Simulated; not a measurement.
**How well the gap of ZnSe (Stilleite) can be computed**

Wanted: the gap of ZnSe (Stilleite) by functionals, hybrids and G0W0, carried to the basis limit, with what remains uncertain.

Method: density functionals, hybrids, G0W0, plane waves, PAW.

**Experimental background.**

- Gap 2.695 ± 0.003 eV: excitonic gap from free-exciton PL, not corrected for exciton binding; photoluminescence; 300 K; bulk crystal (Bridgman-grown crystal, polished and etched) (“Alloy Disordering Effects on the Thermal Conductivity and Energy Gap Temperature Dependence of Cd1−xZnxSe Ternary Crystals Grown by the Bridgman Method”, 2023, pmc:10253836).

### 1. Set-up

The structure is cubic, space group F-43m (No. 216). The conventional cell has a = 5.668 Å, b = 5.668 Å, c = 5.668 Å, α = 90.00°, β = 90.00°, γ = 90.00°. Zn has 4 Se at 2.45 Å nearest. Nearest to Se lie 4 Zn at 2.45 Å. Farther neighbours and most contacts between anions are not listed.

The cell and positions come from the Crystallography Open Database and are kept as given unless a step says otherwise. The default PAW set here is soft_1. Its files were made with PBE; for other functionals the partial waves and projectors stay those of PBE.

### 2. PBE bands

Levels along a band path, at the cheap level, show where the edges lie and whether the meshes to come will hold them.

This step: DFT, PBE, plane waves, PAW.

input.yaml reads:

```yaml
crystal:
  lattice:
    - [0.0, 2.8338, 2.8338]
    - [2.8338, 0.0, 2.8338]
    - [2.8338, 2.8338, 0.0]
  atoms:
    - { symbol: Zn, position: [0.0, 0.0, 0.0] }
    - { symbol: Se, position: [0.25, 0.25, 0.25] }
kpoints:
  mp_grid: { grid: [8, 8, 8] }
  band_path:
    path:
      - [[0.0, 0.0, 0.0], [-0.5, -0.5, 0.0], [-0.375, -0.375, 0.25]]
      - [[-0.375, 0.0, 0.375], [0.0, 0.0, 0.0], [0.0, 0.0, 0.5], [-0.5, -0.25, 0.25], [-0.5, -0.5, 0.0]]
    npoints: 10
hamiltonian:
  xc: pbe
  pseudopotentials: { kind: paw, paw: { folder: "./paw" } }
scf:
  occupations: { method: fermi_dirac, width: 0.02 }
  n_extra_bands: 4
output:
  eigenvalues: true
  write_density: true
  write_potential: true
  elf: true
  volumetric_format: npy
```

Command:

```console
$ dft run input.yaml --threads 3 --pin off --max-ram 92160MiB --backend cuda --events-out ev --progress --plain --runs-dir out --devices 1 --max-vram 13GiB
```

Numbers of over 12 decimals in the logs are rounded to 6 here.

What it wrote:

```text
scf.n_extra_bands = 4 over 14 filled bands (N_el = 28.0): the run solves 18 bands
GPUs: using 1 of 1 available (devices: 1).
Engine: dft, x86_64-unknown-linux-gnu
Pseudopotentials: kind: paw
Pseudopotential: Zn, paw, valence charge 12, recommended cutoff 420 eV (normal), <dir>
Pseudopotential: Se, paw, valence charge 16, recommended cutoff 420 eV (normal), <dir>
Functional definition: PBE
  parameter kappa = 0.804
  parameter beta = 0.066725
  exchange = pbe_x(kappa = kappa, mu = beta*pi^2/3)
  correlation = pbe_c(beta = beta)
device memory: the entry about to start is reckoned to put 0.8 GiB on a device that reports 73.1 GiB free (of which the cap on the GPU budget leaves the run 13.0 GiB)
GPU FFT provider: cuFFT
GPU libraries: cuBLAS 13.8.2, cuFFT 12.4.0, cuSOLVER 12.3.4
Crystal: 2 atoms, lattice volume = 45.513 Å³
Basis set: ecut = 420 eV, 893 PW (Γ)
Bands: 18, of which v1, the nominal top of the filled ones, is band 14 counted from 1 (13 counted from 0)
Symmetry: 24 space group operations
Space group: F-43m (ITA 216), of the structure as read, at distance tolerance 3.6e-5 Å
k-points: 29 of 512 (time reversal used)
Non-local potential: Zn, projectors of the file, l = 0: 2, l = 1: 2, l = 2: 3, l = 3: 1
Non-local potential: Se, projectors of the file, l = 0: 2, l = 1: 2, l = 2: 3, l = 3: 1
PAW form: soft (Blöchl's): semilocal exchange-correlation on the pseudo side does not see the compensation charge
PAW one-centre angular grid: Zn, 590 points (default); XC on 64 Gauss nodes
PAW one-centre angular grid: Se, 590 points (default); XC on 64 Gauss nodes
Initial density: superposition of atomic densities (chi_scale 0.1, normalization cell, long waves kept (reshape's long-wave potential 0.00 eV rms))
Initial wavefunctions: pseudopotential atomic-orbital guess
GPU buffer pool allocated for 19683 grid points (all kernels)
GPU transforms: local potential and band sums: pruned to the plane-wave sphere, on 25×27×27
Functional: x = pbe(κ = 0.804, μ = 0.219515), c = pbe(β = 0.066725)
SCF iter   1: F=—  HF=-8789.872758 eV  |F-HF|=—  |Δ(HF+E_count)|=         —  Δρ=6.16e-2  dr2=1.06e0  ethr=3.10e-3  ⟨swp⟩=6.2  Hψ=2841  notcnv=0
preconditioner: auto → none  [insulator: Δε(μ)=1.156 eV  Ē_g=12.790 eV  σ=0.020 eV  W_gap=1.00  n_scr=14 (ndim 8)  ℏωp=23.4 eV  f_vac=0.060  D(μ)=0.00/eV (n_scr^D=0)  ε∞_Penn≈4.3]
SCF iter   2: F=—  HF=-8789.629472 eV  |F-HF|=—  |Δ(HF+E_count)|=   2.43e-1  Δρ=2.57e-2  dr2=2.00e-1  ethr=3.10e-3  ⟨swp⟩=3.0  Hψ=1208  notcnv=0
SCF iter   3: F=—  HF=-8789.542932 eV  |F-HF|=—  |Δ(HF+E_count)|=   8.65e-2  Δρ=1.23e-2  dr2=3.65e-2  ethr=7.13e-4  ⟨swp⟩=2.1  Hψ=1104  notcnv=0
SCF iter   4: F=—  HF=-8789.537356 eV  |F-HF|=—  |Δ(HF+E_count)|=   5.58e-3  Δρ=2.80e-3  dr2=2.07e-3  ethr=1.30e-4  ⟨swp⟩=2.0  Hψ=1103  notcnv=0
SCF iter   5: F=—  HF=-8789.537660 eV  |F-HF|=—  |Δ(HF+E_count)|=   3.03e-4  Δρ=1.03e-3  dr2=3.13e-4  ethr=7.39e-6  ⟨swp⟩=2.0  Hψ=899  notcnv=0
SCF iter   6: F=—  HF=-8789.537764 eV  |F-HF|=—  |Δ(HF+E_count)|=   1.04e-4  Δρ=7.93e-5  dr2=2.18e-6  ethr=1.12e-6  ⟨swp⟩=2.0  Hψ=945  notcnv=0
SCF iter   7: F=—  HF=-8789.537779 eV  |F-HF|=—  |Δ(HF+E_count)|=   1.50e-5  Δρ=3.67e-5  dr2=5.41e-7  ethr=7.77e-9  ⟨swp⟩=2.0  Hψ=928  notcnv=0
SCF iter   8: F=-8789.537778 eV  HF=-8789.537778 eV  |F-HF|=3.77e-8  |Δ(HF+E_count)|=   1.37e-7  Δρ=1.39e-5  dr2=4.75e-8  ethr=3.57e-10  ⟨swp⟩=1.0  Hψ=1566  notcnv=0
SCF 1 converged in 8 iterations: F = -8789.537778 eV  dr2 = 4.75e-8
[...]
device memory: the entry about to start is reckoned to put 1.0 GiB on a device that reports 76.0 GiB free (of which the cap on the GPU budget leaves the run 13.0 GiB)
NSCF: frozen V_eff on 62 k-points, pencils in batches of 32, up to order 80
SCF converged after 8 iterations
Free energy (F): -8789.537778 eV
Harris-Foulkes:  -8789.537778 eV  (|F-HF|=3.77e-8)
Internal energy: -8789.537778 eV  (E = F + TS)
E sigma→0 (E₀):  -8789.537778 eV
Fermi energy:    7.194677 eV
--- Per-component energies (eV) ---
  E_band       = -388.199965
  E_kinetic    = 258.346434
  E_local      = -4840.004040  (includes V_loc(G=0)·N_el)
  E_nonlocal   = 465.988597
  E_hartree    = 2238.777702
  E_xc         = -163.571203
  E_vxc        = -141.448009  (∫ρ·V_xc dr)
  E_paw        = -4028.131764  (= ΣΔE_a)
  E_vpaw       = -608.645337  (= ΣTr[D̂ρ^β])
  E_aug_tail   = -0.000658  (compensation charges beyond the density's cutoff)
  E_ewald      = -2720.942845
  E_smearing   = -0.000000  (= −TS)
  E_closure    = 0.000000  (closes the sum)
  Σ components = -8789.537778   (vs F -8789.537778, Δ=0.00e0)
--- Band table (eV; the first three rows and the last of 29) ---
  k-point 0: bands = [... 10 lower, 0.3716, 6.5414, 6.5414, 6.5414, 7.8259, 12.3501, 12.3501, 12.3501]
  k-point 1: bands = [... 10 lower, 0.3702, 5.2251, 6.3894, 6.3894, 8.8110, 12.2887, 12.6037, 12.6037]
  k-point 2: bands = [... 10 lower, 0.3717, 3.4972, 6.0644, 6.0644, 9.2857, 12.9823, 12.9823, 13.1020]
  k-point 28: bands = [... 10 lower, 0.6714, 1.8564, 3.7810, 3.8790, 12.0240, 12.0861, 13.5097, 14.2540]
```

The job ended after 16 s (1 × NVIDIA H100 80GB HBM3 (shared by 6 runs) with 3 threads of AMD EPYC 7R13 (Zen 3), shared host; peak memory 0.91 GiB).

This step gave:

- filled bands: 14
- gap: 1.285 eV
- valence top at: Γ
- conduction bottom at: Γ
- least direct gap: 1.285 eV

The gap is direct, at Γ.

The electronic bands at the labelled points (eV, zero at the top of the highest nominally filled band):

```tsv
point	band 11	band 12	band 13	band 14	band 15	band 16	band 17	band 18
Γ	-6.17	0.00	0.00	0.00	1.28	5.81	5.81	5.81
halfway	-6.15	-2.88	-1.25	-1.25	3.92	4.03	8.03	8.03
X	-5.99	-4.75	-2.19	-2.19	2.99	3.46	10.72	11.25
halfway	-5.96	-4.74	-2.56	-2.08	3.26	4.06	9.95	10.50
U	-5.91	-4.72	-3.09	-1.79	3.59	5.60	9.04	9.27
jump to K	-5.91	-4.72	-3.09	-1.79	3.59	5.60	9.04	9.27
halfway	-6.15	-3.33	-1.74	-0.50	3.79	5.96	6.66	6.69
Γ	-6.17	0.00	0.00	0.00	1.28	5.81	5.81	5.81
halfway	-6.17	-3.04	-0.48	-0.48	2.74	6.44	6.44	6.56
L	-6.01	-5.23	-0.87	-0.87	2.54	6.39	6.39	8.57
halfway	-5.96	-4.89	-2.41	-1.46	4.23	5.55	7.41	8.67
W	-5.87	-4.68	-2.76	-2.66	5.48	5.54	6.97	7.71
halfway	-5.93	-4.72	-2.48	-2.44	3.88	4.29	9.21	9.30
X	-5.99	-4.75	-2.19	-2.19	2.99	3.46	10.72	11.25
```

Valence density in the ac plane of a cell with a along [110], b along [-110] and c along [001] of the cube at fractional y = 0.000, with atoms of Zn and Se within 0.2 Å of it. It is the smooth field of the valence electrons, not physical close to the nuclei.

Values in e/Å³, 8 rows by 16 columns, each cell a mean:
```
 9  1  0  1  1  0  1  5  9  1  0  1  1  0  1  5
 0  0  1 12 21  2  0  0  0  0  1 12 21  2  0  0
 0  0  1  7 12  1  0  0  0  0  1  7 12  1  0  0
 0  0  0  0  0  0  0  0  0  0  0  0  0  0  0  0
 0  0  0  0  0  0  0  0  0  0  0  0  0  0  0  0
 0  0  0  0  0  0  0  0  0  0  0  0  0  0  0  0
 0  0  0  0  0  0  0  0  0  0  0  0  0  0  0  0
16  1  0  0  0  0  1  9 16  1  0  0  0  0  1  9
```
Columns run along a (8.0 Å), rows up along c (5.7 Å), edges of the conventional cell, whose origin can differ from the input's. Atoms in or near the plane, at fractional coordinates: Zn at (0.50, 0.00), Zn at (0.00, 0.00), Se at (0.75, 0.75), Se at (0.25, 0.75).

Electrostatic potential energy in the ac plane of a cell with a along [110], b along [-110] and c along [001] of the cube at fractional y = 0.000, with atoms of Zn and Se within 0.2 Å of it. With pseudopotentials it is smooth inside the atoms' cores, unlike the true potential.

Values in eV, 8 rows by 16 columns, each cell a mean:
```
-40 -15   4  -1  -2   3  -5 -35 -40 -15   4  -1  -2   3  -5 -35
  4   6  -6   1   5  -9   4   5   4   6  -6   1   5  -9   4   5
 11   9  -4  -3   0  -7   6  10  11   9  -4  -3   0  -7   6  10
 11  11   9   4   3   7  10  11  11  11   9   4   3   7  10  11
 11  11  11  11  11  11  11  11  11  11  11  11  11  11  11  11
 10  11  11  11  11  11  11  10  10  11  11  11  11  11  11  10
 -4   5   9  11  11  10   7  -1  -4   5   9  11  11  10   7  -1
-46 -22   6  10  10   8  -8 -42 -46 -22   6  10  10   8  -8 -42
```
Columns run along a (8.0 Å; values clipped at the 3rd and 97th percentile), rows up along c (5.7 Å), edges of the conventional cell, whose origin can differ from the input's. Atoms in or near the plane, at fractional coordinates: Zn at (0.50, 0.00), Zn at (0.00, 0.00), Se at (0.75, 0.75), Se at (0.25, 0.75).

### 3. LDA

Another semilocal functional, at almost no cost, to see the spread among them.

This step: DFT, LDA, plane waves, PAW.

input.yaml reads:

```yaml
crystal:
  lattice:
    - [0.0, 2.8338, 2.8338]
    - [2.8338, 0.0, 2.8338]
    - [2.8338, 2.8338, 0.0]
  atoms:
    - { symbol: Zn, position: [0.0, 0.0, 0.0] }
    - { symbol: Se, position: [0.25, 0.25, 0.25] }
kpoints:
  mp_grid: { grid: [8, 8, 8] }
  band_path:
    path:
      - [0.0, 0.0, 0.0]
      - [-0.5, -0.5, 0.0]
      - [-0.375, -0.375, 0.25]
      - [-0.375, 0.0, 0.375]
      - [0.0, 0.0, 0.5]
      - [-0.5, -0.25, 0.25]
    npoints: 1
hamiltonian:
  xc: lda
  pseudopotentials: { kind: paw, paw: { folder: "./paw" } }
scf:
  occupations: { method: fixed }
  n_extra_bands: 4
output:
  eigenvalues: true
```

What it wrote:

```text
Warning: <dir> the record states the generating functional pbe (its physics header spells it `PBE`), which answers neither for hamiltonian.xc's functional nor for the lda family's — results may be inconsistent (PPs are generated against a specific XC)
[...]
GPUs: using 1 of 1 available (devices: 1).
[...]
GPU FFT provider: cuFFT
GPU libraries: cuBLAS 13.8.2, cuFFT 12.4.0, cuSOLVER 12.3.4
[...]
Fermi energy:    6.216536 eV
[...]
--- Band table (eV; the first three rows and the last of 29) ---
  k-point 0: bands = [... 10 lower, -0.0818, 6.2165, 6.2165, 6.2165, 7.2452, 11.9303, 11.9303, 11.9303]
  k-point 1: bands = [... 10 lower, -0.0833, 4.8331, 6.0628, 6.0628, 8.2925, 11.8395, 12.1845, 12.1845]
  k-point 2: bands = [... 10 lower, -0.0819, 3.0989, 5.7353, 5.7353, 8.7712, 12.5638, 12.5638, 12.6127]
  k-point 28: bands = [... 10 lower, 0.2187, 1.4663, 3.4177, 3.5196, 11.5623, 11.6537, 13.0224, 13.7815]
[key lines of the parts left out:]
SCF converged after 8 iterations
Free energy (F): -8630.834059 eV
```

Wall time 11 s (1 × NVIDIA H100 80GB HBM3 (shared by 6 runs) with 3 threads); peak memory 0.88 GiB.

This step gave:

- gap: 1.029 eV
- valence top at: Γ
- conduction bottom at: Γ
- least direct gap: 1.029 eV

The gap stands −0.26 eV against PBE.

### 4. PBE+SOC

The many-body steps leave out spin-orbit coupling, so its effect is taken from a two-component run, with twice the bands.

This step: DFT, PBE with spin-orbit coupling, plane waves, PAW.

input.yaml, the sections that differ from step 3:

```yaml
hamiltonian:
  xc: pbe
  pseudopotentials: { kind: paw_fr, paw: { folder: "./paw" } }
scf:
  occupations: { method: fermi_dirac, width: 0.02 }
  n_extra_bands: 8
magnetization:
  noncollinear: true
  spin_orbit: true
# crystal, kpoints, output: as in step 3
```

What it wrote:

```text
[...]
GPUs: using 1 of 1 available (devices: 1).
[...]
non-collinear run that drives no moment, with spin-orbit: no starting moment large enough to seed its density (crystal.atoms[].spin), no starting occupations that ask for one, no magnetisation constraint and no magnetic field, so the semilocal B_xc is pinned to zero
[...]
GPU FFT provider: cuFFT
[...]
k-point 0: bands = [... 24 lower, 6.6673, 6.6673, 6.6673, 6.6673, 7.8269, 7.8269, 12.2511, 12.2511, ... 4 higher]
  k-point 1: bands = [... 24 lower, 6.2757, 6.2757, 6.5073, 6.5171, 8.8140, 8.8140, 12.2819, 12.2819, ... 4 higher]
  k-point 2: bands = [... 24 lower, 5.9448, 5.9448, 6.1752, 6.1886, 9.2859, 9.2859, 12.9324, 12.9324, ... 4 higher]
  k-point 28: bands = [... 24 lower, 3.6673, 3.8438, 3.8934, 3.9103, 11.9199, 12.0217, 12.1013, 12.1696, ... 4 higher]
[key lines of the parts left out:]
SCF converged after 8 iterations
Magnetization: |M| = 0.0000 μB,  M = (+0.0000, +0.0000, +0.0000) μB
Free energy (F): -8789.767957 eV
Fermi energy:    7.254032 eV
```

It took 16 s on 1 × NVIDIA H100 80GB HBM3 (shared by 6 runs) with 3 threads; peak memory 1 GiB; 13 s of CPU time.

Numbers from this step:

```
gap                  : 1.160 eV
valence top at       : Γ
conduction bottom at : Γ
least direct gap     : 1.160 eV
```

The gap stands −0.12 eV against PBE.

### 5. r2SCAN

r2SCAN sits between gradient functionals and hybrids in what it does to gaps, at little more than semilocal cost.

This step: DFT, r2SCAN, plane waves, PAW.

input.yaml, the sections that differ from step 4:

```yaml
hamiltonian:
  xc: r2scan
  pseudopotentials: { kind: paw, paw: { folder: "./paw" } }
scf:
  occupations: { method: fixed }
  n_extra_bands: 4
# crystal, kpoints, output: as in step 4
# magnetization: removed
```

What it wrote:

```text
[...]
GPUs: using 1 of 1 available (devices: 1).
[...]
GPU FFT provider: cuFFT
GPU libraries: cuBLAS 13.8.2, cuFFT 12.4.0, cuSOLVER 12.3.4
Crystal: 2 atoms, lattice volume = 45.513 Å³
Basis set: ecut = 500 eV, 1139 PW (Γ), exchange–correlation on 120×120×120 points (64 copies of the dense FFT grid, shifted against one another)
[...]
Fermi energy:    6.226010 eV
[...]
--- Band table (eV; the first three rows and the last of 29) ---
  k-point 0: bands = [... 10 lower, -0.0686, 6.2260, 6.2260, 6.2260, 8.0849, 12.5469, 12.5469, 12.5469]
  k-point 1: bands = [... 10 lower, -0.0699, 4.9743, 6.0728, 6.0728, 9.0059, 12.4743, 12.8076, 12.8076]
  k-point 2: bands = [... 10 lower, -0.0683, 3.1927, 5.7428, 5.7428, 9.4934, 13.1864, 13.1864, 13.3076]
  k-point 28: bands = [... 10 lower, 0.2352, 1.5146, 3.4067, 3.5218, 12.0594, 12.2916, 13.8173, 14.4433]
[key lines of the parts left out:]
SCF converged after 8 iterations
Free energy (F): -8805.515425 eV
```

It took 13 s on 1 × NVIDIA H100 80GB HBM3 (shared by 6 runs) with 3 threads; peak memory 0.92 GiB; 3.5 s of CPU time.

Numbers from this step:

```
gap                  : 1.859 eV
valence top at       : Γ
conduction bottom at : Γ
least direct gap     : 1.859 eV
```

The gap stands +0.57 eV against PBE.

### 6. HSE06

HSE06 mixes in a quarter of exact exchange at short range. Exchange couples all pairs of k points, which makes a full band path dear, so levels are read on the mesh and at chosen points.

This step: DFT, HSE06, plane waves, PAW.

Changes to input.yaml since step 5:

```diff
@@ -9,3 +9,3 @@
 kpoints:
-  mp_grid: { grid: [8, 8, 8] }
+  mp_grid: { grid: [4, 4, 4] }
   band_path:
@@ -20,3 +20,3 @@
 hamiltonian:
-  xc: r2scan
+  xc: hse06
   pseudopotentials: { kind: paw, paw: { folder: "./paw" } }
```

What it wrote:

```text
[...]
GPUs: using 1 of 1 available (devices: 1).
[...]
davidson cushion auto → on  (no smearing: the cushion is to keep the highest requested band from converging to the state above it; pin scf.eigensolver.cushion to override)
[...]
GPU FFT provider: cuFFT
GPU libraries: cuBLAS 13.8.2, cuFFT 12.4.0, cuSOLVER 12.3.4
Crystal: 2 atoms, lattice volume = 45.513 Å³
Basis set: ecut = 420 eV, 893 PW (Γ)
[...]
E sigma→0 (E₀):  -8791.140042 eV
Fermi energy:    5.908644 eV
[...]
--- Band table (eV; the first three rows and the last of 8) ---
  k-point 0: bands = [... 10 lower, -2.0298, 5.9086, 5.9086, 5.9086, 8.3428, 12.8552, 12.8552, 12.8552]
  k-point 1: bands = [... 10 lower, -2.0304, 2.6852, 5.4102, 5.4102, 9.7969, 13.5140, 13.5140, 13.6460]
  k-point 2: bands = [... 10 lower, -1.8434, 0.3777, 4.9960, 4.9960, 9.5675, 13.4031, 13.4031, 15.6361]
  k-point 7: bands = [... 10 lower, -1.6870, 0.9909, 2.9150, 3.1360, 12.3381, 12.7950, 14.1113, 14.6748]
[key lines of the parts left out:]
Free energy (F): -8791.140042 eV
```

Wall time 25 s (1 × NVIDIA H100 80GB HBM3 (shared by 6 runs) with 3 threads); peak memory 1 GiB.

This step gave:

```
gap                  : 2.434 eV
valence top at       : Γ
conduction bottom at : Γ
least direct gap     : 2.434 eV
```

The gap stands +1.15 eV against PBE.

### 7. PBE0

PBE0 keeps its quarter of exact exchange at all distances, which suits crystals with ε∞ near 4 best.

This step: DFT, PBE0, plane waves, PAW.

Changes to input.yaml since step 6:

```diff
@@ -20,3 +20,3 @@
 hamiltonian:
-  xc: hse06
+  xc: pbe0
   pseudopotentials: { kind: paw, paw: { folder: "./paw" } }
```

What it wrote:

```text
[...]
GPUs: using 1 of 1 available (devices: 1).
[...]
GPU FFT provider: cuFFT
GPU libraries: cuBLAS 13.8.2, cuFFT 12.4.0, cuSOLVER 12.3.4
Crystal: 2 atoms, lattice volume = 45.513 Å³
Basis set: ecut = 420 eV, 893 PW (Γ)
Bands: 18, of which v1, the nominal top of the filled ones, is band 14 counted from 1 (13 counted from 0)
Symmetry: 24 space group operations
[...]
k-points: 8 of 64 (time reversal used)
[...]
E sigma→0 (E₀):  -8791.148175 eV
Fermi energy:    5.547284 eV
[...]
--- Band table (eV; the first three rows and the last of 8) ---
  k-point 0: bands = [... 10 lower, -2.4510, 5.5473, 5.5473, 5.5473, 8.6441, 13.2119, 13.2119, 13.2119]
  k-point 1: bands = [... 10 lower, -2.4518, 2.2766, 5.0435, 5.0435, 10.1238, 13.8763, 13.8763, 14.0032]
  k-point 2: bands = [... 10 lower, -2.2651, -0.0623, 4.6204, 4.6204, 9.8948, 13.7645, 13.7645, 15.9831]
  k-point 7: bands = [... 10 lower, -2.1079, 0.5615, 2.5093, 2.7364, 12.6840, 13.1704, 14.4748, 15.0292]
[key lines of the parts left out:]
Free energy (F): -8791.148175 eV
```

It took 21 s on 1 × NVIDIA H100 80GB HBM3 (shared by 6 runs) with 3 threads; peak memory 1 GiB.

This step gave:

- gap: 3.097 eV
- valence top at: Γ
- conduction bottom at: Γ
- least direct gap: 3.097 eV

The gap stands +1.81 eV against PBE.

(Continued in part 2 of 3.)

[Paths, hosts, dates, memory and timing lines, banners, echoed tables and standing remarks are left out of the program output.]

[Logs are printed without paths, hosts, clocks, repeated set-up lines and the standing remarks that a program may print on its own settings, such as how far it seeks lower states.]

[Runs of the session that timed out or met a known fault of the program may be left out.]

[Cells called generated may have been cut or substituted from an entry of the Crystallography Open Database or the Materials Project.]

[Hosts, paths, dates, database ids (printed as entryN), source tags and the programs' standing remarks are cut or masked in the printed files.]
